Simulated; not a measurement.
**Br_O (+1) in a 120-atom cell of Al2O3 (R-3c)**

How does the lattice of Al2O3 (R-3c) respond to Br_O at charge +1, and which states lie at the filling edge? The model is a cell of 120 host atoms with 1 O taken out and 1 Br put in.

Program: an electronic-structure code. Level of theory: plane-wave PAW DFT, PBEsol; relaxation and single points of a defect supercell at fixed charge in a uniform background. Results are calculated unless marked as measured.

## (1) Set-up

The cell holds 120 atoms: 48 Al, 71 O and 1 Br. Its edges and angles: a = 9.548 Å, b = 9.548 Å, c = 13.015 Å, α = 90.0°, β = 90.0°, γ = 120.0°. It derives from Al2O3 (space group R-3c). Nearest the centre at fractional (0.680, 0.514, 0.583): Br107 at 0.00 Å, Al65 at 1.86 Å, Al91 at 1.86 Å, Al99 at 1.97 Å, Al102 at 1.97 Å, O120 at 2.53 Å, O117 at 2.53 Å, O80 at 2.62 Å. The cell carries charge +1.

Known beforehand: the electronic dielectric constant, (3.30, 3.30, 3.26), and the static one, (9.72, 9.72, 11.81), computed on the host (DFPT, PBEsol).

The cell's shortest repeat is 9.5 Å.

## (2) Geometry, PBEsol

Random displacements of about 0.03 Å break the site symmetry at the start, so that the relaxation can reach a distorted minimum if there is one. Forces are taken at one point at (¼, ¼, ¼). The cell holds 1 electron fewer than the neutral one, with a uniform background that keeps it neutral on the whole.

qp1.relax/input.yaml

```yaml
crystal:
  lattice:
    - [4.77386743, 0.0, 0.0]
    - [-2.38693371, 4.13429047, 0.0]
    - [0.0, 0.0, 13.01480708]
  atoms:
    - { symbol: Al, position: [0.0, 0.0, 0.64792089] }
    - { symbol: Al, position: [0.33333333, 0.66666667, 0.31458755] }
    - { symbol: Al, position: [0.66666667, 0.33333333, 0.98125422] }
    - { symbol: Al, position: [0.0, 0.0, 0.85207911] }
    - { symbol: Al, position: [0.33333333, 0.66666667, 0.51874578] }
    - { symbol: Al, position: [0.66666667, 0.33333333, 0.18541245] }
    - { symbol: Al, position: [0.0, 0.0, 0.14792089] }
    - { symbol: Al, position: [0.33333333, 0.66666667, 0.81458755] }
    - { symbol: Al, position: [0.66666667, 0.33333333, 0.48125422] }
    - { symbol: Al, position: [0.0, 0.0, 0.35207911] }
    - { symbol: Al, position: [0.33333333, 0.66666667, 0.01874578] }
    - { symbol: Al, position: [0.66666667, 0.33333333, 0.68541245] }
    - { symbol: O, position: [0.02747357, 0.66666667, 0.41666667] }
    - { symbol: O, position: [0.3608069, 0.33333333, 0.08333333] }
    - { symbol: O, position: [0.69414023, 0.0, 0.75] }
    - { symbol: O, position: [0.02747357, 0.3608069, 0.91666667] }
    - { symbol: O, position: [0.3608069, 0.02747357, 0.58333333] }
    - { symbol: O, position: [0.69414023, 0.69414023, 0.25] }
    - { symbol: O, position: [0.30585977, 0.30585977, 0.75] }
    - { symbol: O, position: [0.6391931, 0.97252643, 0.41666667] }
    - { symbol: O, position: [0.97252643, 0.6391931, 0.08333333] }
    - { symbol: O, position: [0.0, 0.69414023, 0.75] }
    - { symbol: O, position: [0.33333333, 0.3608069, 0.41666667] }
    - { symbol: O, position: [0.66666667, 0.02747357, 0.08333333] }
    - { symbol: O, position: [0.0, 0.30585977, 0.25] }
    - { symbol: O, position: [0.33333333, 0.97252643, 0.91666667] }
    - { symbol: O, position: [0.66666667, 0.6391931, 0.58333333] }
    - { symbol: O, position: [0.30585977, 0.0, 0.25] }
    - { symbol: O, position: [0.6391931, 0.66666667, 0.91666667] }
    - { symbol: O, position: [0.97252643, 0.33333333, 0.58333333] }
  supercell: [2, 2, 1]
  defects: [{ substitution: { at: 106, symbol: Br } }]
total_charge: 1
basis:
  ecutwfc: 420
  xc_grid: 2
hamiltonian:
  xc: pbesol
kpoints:
  mp_grid: { grid: [1, 1, 1], shift: [0.25, 0.25, 0.25] }
scf:
  occupations: { method: fixed }
  max_iter: 100
output:
  forces: true
  charged_corrections: { epsilon: [3.3, 3.3, 3.26], static_epsilon: [9.72, 9.72, 11.81] }
relax:
  f_tol: 0.02
  max_steps: 80
  random_displacement: { amplitude: 0.03, seed: 348 }
checkpoint:
  write: "../qp1.relax.run"
  compress: false
  write_wavefunctions: true
  write_every: 100000
```

On the command line:

```
dft run input.yaml --threads 4 --pin off --max-ram 6594MiB --backend cpu --events-out ev --progress --plain --runs-dir out
```

Numbers of over 12 decimals in the logs are rounded to 6 here.

The log of the run:

```text
[... repeated set-up lines and file paths are left out, and long positions are rounded to six places ...]
Engine: dft, aarch64-unknown-linux-gnu
Pseudopotentials: kind: paw
Pseudopotential: Al, paw, valence charge 3, recommended cutoff 420 eV (normal), Al.paw
Pseudopotential: O, paw, valence charge 6, recommended cutoff 420 eV (normal), O.paw
Pseudopotential: Br, paw, valence charge 7, recommended cutoff 420 eV (normal), Br.paw
Functional definition: PBEsol
  exchange = pbesol_x
  correlation = pbesol_c
Crystal: 120 atoms, lattice volume = 1027.470 Å³
Basis set: ecut = 420 eV, 20023 PW (Γ), exchange–correlation on 128×128×180 points (8 copies of the dense FFT grid, shifted against one another)
Bands: 408, of which v1, the nominal top of the filled ones, is band 288 counted from 1 (287 counted from 0)
Symmetry: 1 space group operations
k-points: 1
Non-local potential: Al, projectors of the file, l = 0: 2, l = 1: 2, l = 2: 1
Non-local potential: O, projectors of the file, l = 0: 2, l = 1: 2, l = 2: 1
Non-local potential: Br, projectors of the file, l = 0: 2, l = 1: 2, l = 2: 2
PAW form: soft (Blöchl's): semilocal exchange-correlation on the pseudo side does not see the compensation charge
PAW frozen core: Al, regenerated for the run's functional, and the local potential with it (the file was generated under x = pbe(κ = 0.804, μ = 0.219515), c = pbe(β = 0.066725))
PAW frozen core: O, regenerated for the run's functional, and the local potential with it (the file was generated under x = pbe(κ = 0.804, μ = 0.219515), c = pbe(β = 0.066725))
PAW frozen core: Br, regenerated for the run's functional, and the local potential with it (the file was generated under x = pbe(κ = 0.804, μ = 0.219515), c = pbe(β = 0.066725))
PAW one-centre angular grid: Al, 110 points (default); XC on 64 Gauss nodes
PAW one-centre angular grid: O, 110 points (default); XC on 64 Gauss nodes
PAW one-centre angular grid: Br, 110 points (default); XC on 64 Gauss nodes
Initial density: superposition of atomic densities (neutral atoms scaled as one to the charged cell's electrons: chi_scale 0, normalization atom), corrected by the library's trained network
Initial wavefunctions: pseudopotential atomic-orbital guess
Functional: x = pbesol(κ = 0.804, μ = 0.123457), c = pbesol(β = 0.046)
SCF iter   1: F=—  HF=-67917.933124 eV  |F-HF|=—  |Δ(HF+E_count)|=         —  Δρ=1.27e-2  dr2=1.56e0  ethr=1.77e-3  ⟨swp⟩=6.0  Hψ=1322  notcnv=0  defer=117
preconditioner: auto → Resta (q_TF=auto, 2.477 Å⁻¹)  ε∞=3.5  [insulator: Δε(μ)=6.901 eV  Ē_g=17.418 eV  n_scr=262 (ndim 8)  ℏωp=27.8 eV  f_vac=0.000  ε∞_Penn≈3.5]
SCF iter   2: F=—  HF=-67917.494010 eV  |F-HF|=—  |Δ(HF+E_count)|=   4.39e-1  Δρ=2.52e-3  dr2=1.29e-1  ethr=2.70e-4  ⟨swp⟩=3.0  Hψ=635  notcnv=0  defer=118
SCF iter   3: F=—  HF=-67917.464632 eV  |F-HF|=—  |Δ(HF+E_count)|=   2.94e-2  Δρ=1.44e-3  dr2=3.53e-2  ethr=2.25e-5  ⟨swp⟩=4.0  Hψ=552  notcnv=0  defer=118
SCF iter   4: F=—  HF=-67917.453740 eV  |F-HF|=—  |Δ(HF+E_count)|=   1.09e-2  Δρ=3.64e-4  dr2=9.08e-4  ethr=6.13e-6  ⟨swp⟩=3.0  Hψ=722  notcnv=0  defer=118
SCF iter   5: F=—  HF=-67917.456000 eV  |F-HF|=—  |Δ(HF+E_count)|=   2.26e-3  Δρ=2.23e-4  dr2=3.71e-4  ethr=1.58e-7  ⟨swp⟩=3.0  Hψ=695  notcnv=0  defer=117
SCF iter   6: F=-67917.455903 eV  HF=-67917.455904 eV  |F-HF|=3.81e-7  |Δ(HF+E_count)|=   9.60e-5  Δρ=3.63e-5  dr2=7.61e-6  ethr=1.74e-9  ⟨swp⟩=3.0  Hψ=1568  notcnv=0
SCF 1 converged in 6 iterations: F = -67917.455903 eV  dr2 = 7.61e-6
  greatest PAW one-centre occupation: 0.938 electrons in one spin orbital (limit 2), on the Br atom at site 106 (counted from 0), in its partial waves of l = 0
relax step   1: F+E_penalty+E_count = -67917.45590317 eV  Δ(F+E_penalty+E_count) = +0.000e0 eV  max|allowed force component| = 1.704e1 eV/Å  Δτ_max = 0.0000 Å  (6 SCF iters, dr2 threshold 1.00e-5 eV, accepted)
[... the SCF cycles and remarks between the steps are left out from here to the last step ...]
relax step   2: F+E_penalty+E_count = -67924.11365621 eV  Δ(F+E_penalty+E_count) = -6.658e0 eV  max|allowed force component| = 6.069e0 eV/Å  Δτ_max = 0.1948 Å  (5 SCF iters, dr2 threshold 1.00e-4 eV, accepted)
relax step   3: F+E_penalty+E_count = -67926.59163593 eV  Δ(F+E_penalty+E_count) = -2.478e0 eV  max|allowed force component| = 1.600e0 eV/Å  Δτ_max = 0.2000 Å  (6 SCF iters, dr2 threshold 1.00e-4 eV, accepted)
relax step   4: F+E_penalty+E_count = -67926.71227019 eV  Δ(F+E_penalty+E_count) = -1.206e-1 eV  max|allowed force component| = 7.247e-1 eV/Å  Δτ_max = 0.0827 Å  (5 SCF iters, dr2 threshold 1.00e-4 eV, accepted)
relax step   5: F+E_penalty+E_count = -67926.83068003 eV  Δ(F+E_penalty+E_count) = -1.184e-1 eV  max|allowed force component| = 8.830e-2 eV/Å  Δτ_max = 0.0254 Å  (5 SCF iters, dr2 threshold 3.65e-5 eV, accepted)
relax step   6: F+E_penalty+E_count = -67926.83377492 eV  Δ(F+E_penalty+E_count) = -3.095e-3 eV  max|allowed force component| = 7.543e-3 eV/Å  Δτ_max = 0.0040 Å  (5 SCF iters, dr2 threshold 4.87e-7 eV, accepted)
iter 1 solved again at ethr=3.82e-11 eV; its pass at ethr=3.10e-3 eV (dr2=2.20e-7 eV) is discarded
SCF iter   1: F=—  HF=-67926.832665 eV  |F-HF|=—  |Δ(HF+E_count)|=         —  Δρ=5.61e-6  dr2=2.22e-7  ethr=3.82e-11  ⟨swp⟩=1.0  Hψ=911  notcnv=0  defer=115
SCF iter   2: F=—  HF=-67926.833775 eV  |F-HF|=—  |Δ(HF+E_count)|=   1.11e-3  Δρ=2.61e-6  dr2=6.08e-8  ethr=1.74e-11  ⟨swp⟩=2.0  Hψ=1209  notcnv=0
SCF iter   3: F=-67926.833775 eV  HF=-67926.833775 eV  |F-HF|=4.63e-9  |Δ(HF+E_count)|=   2.68e-9  Δρ=1.29e-6  dr2=1.63e-8  ethr=1.06e-11  ⟨swp⟩=1.0  Hψ=959  notcnv=0
SCF 7 converged in 3 iterations: F = -67926.833775 eV  dr2 = 1.63e-8
relax step   7: F+E_penalty+E_count = -67926.83377496 eV  Δ(F+E_penalty+E_count) = -4.336e-8 eV  max|allowed force component| = 7.578e-3 eV/Å  Δτ_max = 0.0000 Å  (3 SCF iters, accepted)
NSCF: frozen V_eff on 1 k-points
the band table was solved once a step of the walk had ended and its energy, with any forces and stress, was formed, with the checks that follow a solve (2064 applications of the Hamiltonian). They found nothing against the state; [...]
SCF converged after 3 iterations
Free energy (F): -67926.833775 eV
Harris-Foulkes:  -67926.833775 eV  (|F-HF|=4.63e-9)
Internal energy: -67926.833775 eV  (E = F + TS)
E sigma→0 (E₀):  -67926.833775 eV
Fermi energy:    7.856283 eV
--- Per-component energies (eV) ---
  E_band       = 784.458159
  E_kinetic    = 14109.004645
  E_local      = -23505.331725  (includes V_loc(G=0)·N_el)
  E_nonlocal   = 3945.617860
  E_hartree    = 8665.441536
  E_xc         = -7459.413711
  E_vxc        = -8322.069644  (∫ρ·V_xc dr)
  E_paw        = -34893.331482  (= ΣΔE_a)
  E_vpaw       = -2773.826435  (= ΣTr[D̂ρ^β])
  E_aug_tail   = 0.179306  (compensation charges beyond the density's cutoff)
  E_ewald      = -28792.516588
  E_core_change = 3.516385  (= ΣΔE_core)
  E_smearing   = -0.000000  (= −TS)
  E_closure    = 0.000000  (closes the sum)
  E_deformation_potential = 18.752866  (in the stress; not in F)
  Σ components = -67926.833775   (vs F -67926.833775, Δ=0.00e0)
--- Forces (eV/Å), atoms counted from 1 ---
  atom   1  Al     0.00236218    -0.00158730     0.00099890
  atom   2  Al    -0.00056872    -0.00039923    -0.00176105
  [... 62 atoms left out ...]
  atom  65  Al    -0.00159620    -0.00442163     0.00506262
  [... 7 atoms left out ...]
  atom  73  O      0.00051219     0.00196452    -0.00629974
  [... 6 atoms left out ...]
  atom  80  O      0.00125116    -0.00076717    -0.00677139
  [... 10 atoms left out ...]
  atom  91  Al    -0.00335105    -0.00309024    -0.00546323
  [... 7 atoms left out ...]
  atom  99  Al     0.00269125     0.00609034     0.00401812
  [... 2 atoms left out ...]
  atom 102  Al     0.00357856     0.00557110    -0.00332535
  [... 4 atoms left out ...]
  atom 107  Br    -0.00182445    -0.00444254     0.00087241
  [... 1 atom left out ...]
  atom 109  O     -0.00121623     0.00155147     0.00741999
  [... 7 atoms left out ...]
  atom 117  O     -0.00291861     0.00016492     0.00128330
  [... 2 atoms left out ...]
  atom 120  O      0.00181056    -0.00130996    -0.00035711
  max |Σ_I F_I| component: 5.80e-6 eV/Å
--- Charged-cell corrections in eV (Makov–Payne, q = +1.000 e, ε = [9.720, 9.720, 11.810]) ---
  F (periodic)     = -67926.833775  (uncorrected; the corrections below are reported, never added to it)
  E_corr1          = +0.191197  (monopole, q²α_M/2ε̄L, of the cell on which ε is isotropic)
  F Makov-Payne    = -67926.642578  (F + E_corr1; no measured alignment; for a localised charge, not one spread in a band: unchecked)
  no potential alignment in this run, which stands beside a crystal: run the host's input off dft write-host-input, and read the two finished runs by dft place-levels (neither reads a slab, a wire or a sheet, whose cell leaves a vacuum)
--- Band table (eV) ---
  k-point 0: bands = ["-11.2233", "-11.0079", "-10.9493", "-10.9294", [... 400 left out ...] "20.9149", "20.9419", "20.9730", "21.0064"]
--- Relaxed structure (7 steps of the walk, 7 accepted, 0 SCFs on fresh bases) ---
  F+E_penalty+E_count = -67926.83377496 eV   max|allowed force component| = 7.578e-3 eV/Å
  atoms:
    - { symbol: Al, position: [0.001559, 0.004263, 0.648237] }
    - { symbol: Al, position: [0.169554, 0.333197, 0.313683] }
    [... 62 atoms left out ...]
    - { symbol: Al, position: [0.662498, 0.291623, 0.503732] }
    [... 7 atoms left out ...]
    - { symbol: O, position: [0.513502, 0.322092, 0.411889] }
    [... 6 atoms left out ...]
    - { symbol: O, position: [0.821270, 0.480735, 0.412344] }
    [... 10 atoms left out ...]
    - { symbol: Al, position: [0.458524, 0.495584, 0.663284] }
    [... 7 atoms left out ...]
    - { symbol: Al, position: [0.850505, 0.675892, 0.469095] }
    [... 2 atoms left out ...]
    - { symbol: Al, position: [0.842815, 0.683597, 0.697902] }
    [... 4 atoms left out ...]
    - { symbol: Br, position: [0.661105, 0.494214, 0.583497] }
    [... 1 atom left out ...]
    - { symbol: O, position: [0.647641, 0.654352, 0.754657] }
    [... 7 atoms left out ...]
    - { symbol: O, position: [0.835821, 0.820928, 0.585451] }
    [... 2 atoms left out ...]
    - { symbol: O, position: [0.987823, 0.668897, 0.581552] }
```

It took 2.9 min on 4 threads of Arm Neoverse V1, shared host; peak memory 2.5 GiB.

Relaxation path:

| step | energy less that of the first step (eV) | largest force component (eV/Å) |
| --- | --- | --- |
| 1 | 0.0000 | 17.0441 |
| 2 | -6.6578 | 6.0688 |
| 3 | -9.1357 | 1.6002 |
| 4 | -9.2564 | 0.7247 |
| 5 | -9.3748 | 0.0883 |
| 6 | -9.3779 | 0.0075 |
| 7 | -9.3779 | 0.0076 |

The atoms that moved most (Å, from the sites as typed, ahead of the random displacement, the mean shift of all atoms taken out):

| atom | dx | dy | dz | length |
| --- | --- | --- | --- | --- |
| Al91 | -0.376 | -0.034 | 0.198 | 0.426 |
| Al65 | 0.159 | -0.342 | -0.198 | 0.426 |
| Al99 | 0.119 | 0.079 | -0.160 | 0.215 |
| Al102 | 0.009 | 0.143 | 0.160 | 0.215 |
| O45 | -0.157 | 0.063 | 0.104 | 0.198 |
| O83 | 0.133 | -0.104 | -0.104 | 0.198 |
| Br107 | -0.092 | -0.159 | 0.000 | 0.183 |
| Al42 | -0.109 | 0.071 | 0.021 | 0.131 |

The largest force component ends at 0.0076 eV/Å, within the tolerance of 0.02 eV/Å. The energy fell by 9.38 eV, counted from the randomly displaced start.

Neighbours of Br107 at the end:

| atom | distance (Å) |
| --- | --- |
| Al91 | 2.201 |
| Al65 | 2.201 |
| Al99 | 2.315 |
| Al102 | 2.315 |
| O117 | 2.704 |
| O120 | 2.704 |
| O73 | 2.713 |
| O82 | 2.713 |
| O109 | 2.741 |
| O80 | 2.741 |

[end of part 1 of 2]

[Logs are printed without paths, hosts, clocks, repeated set-up lines and the standing remarks that a program may print on its own settings, such as how far it seeks lower states.]

[Hosts, paths, dates, database ids (printed as entryN), source tags and the programs' standing remarks are cut or masked in the printed files.]

[A defect's name tells the site on which it was built; relaxed atoms can leave that site.]

[For some hosts the program warned that the k-mesh of the response run may be too coarse for force constants and the static dielectric constant; such warnings are not shown here.]
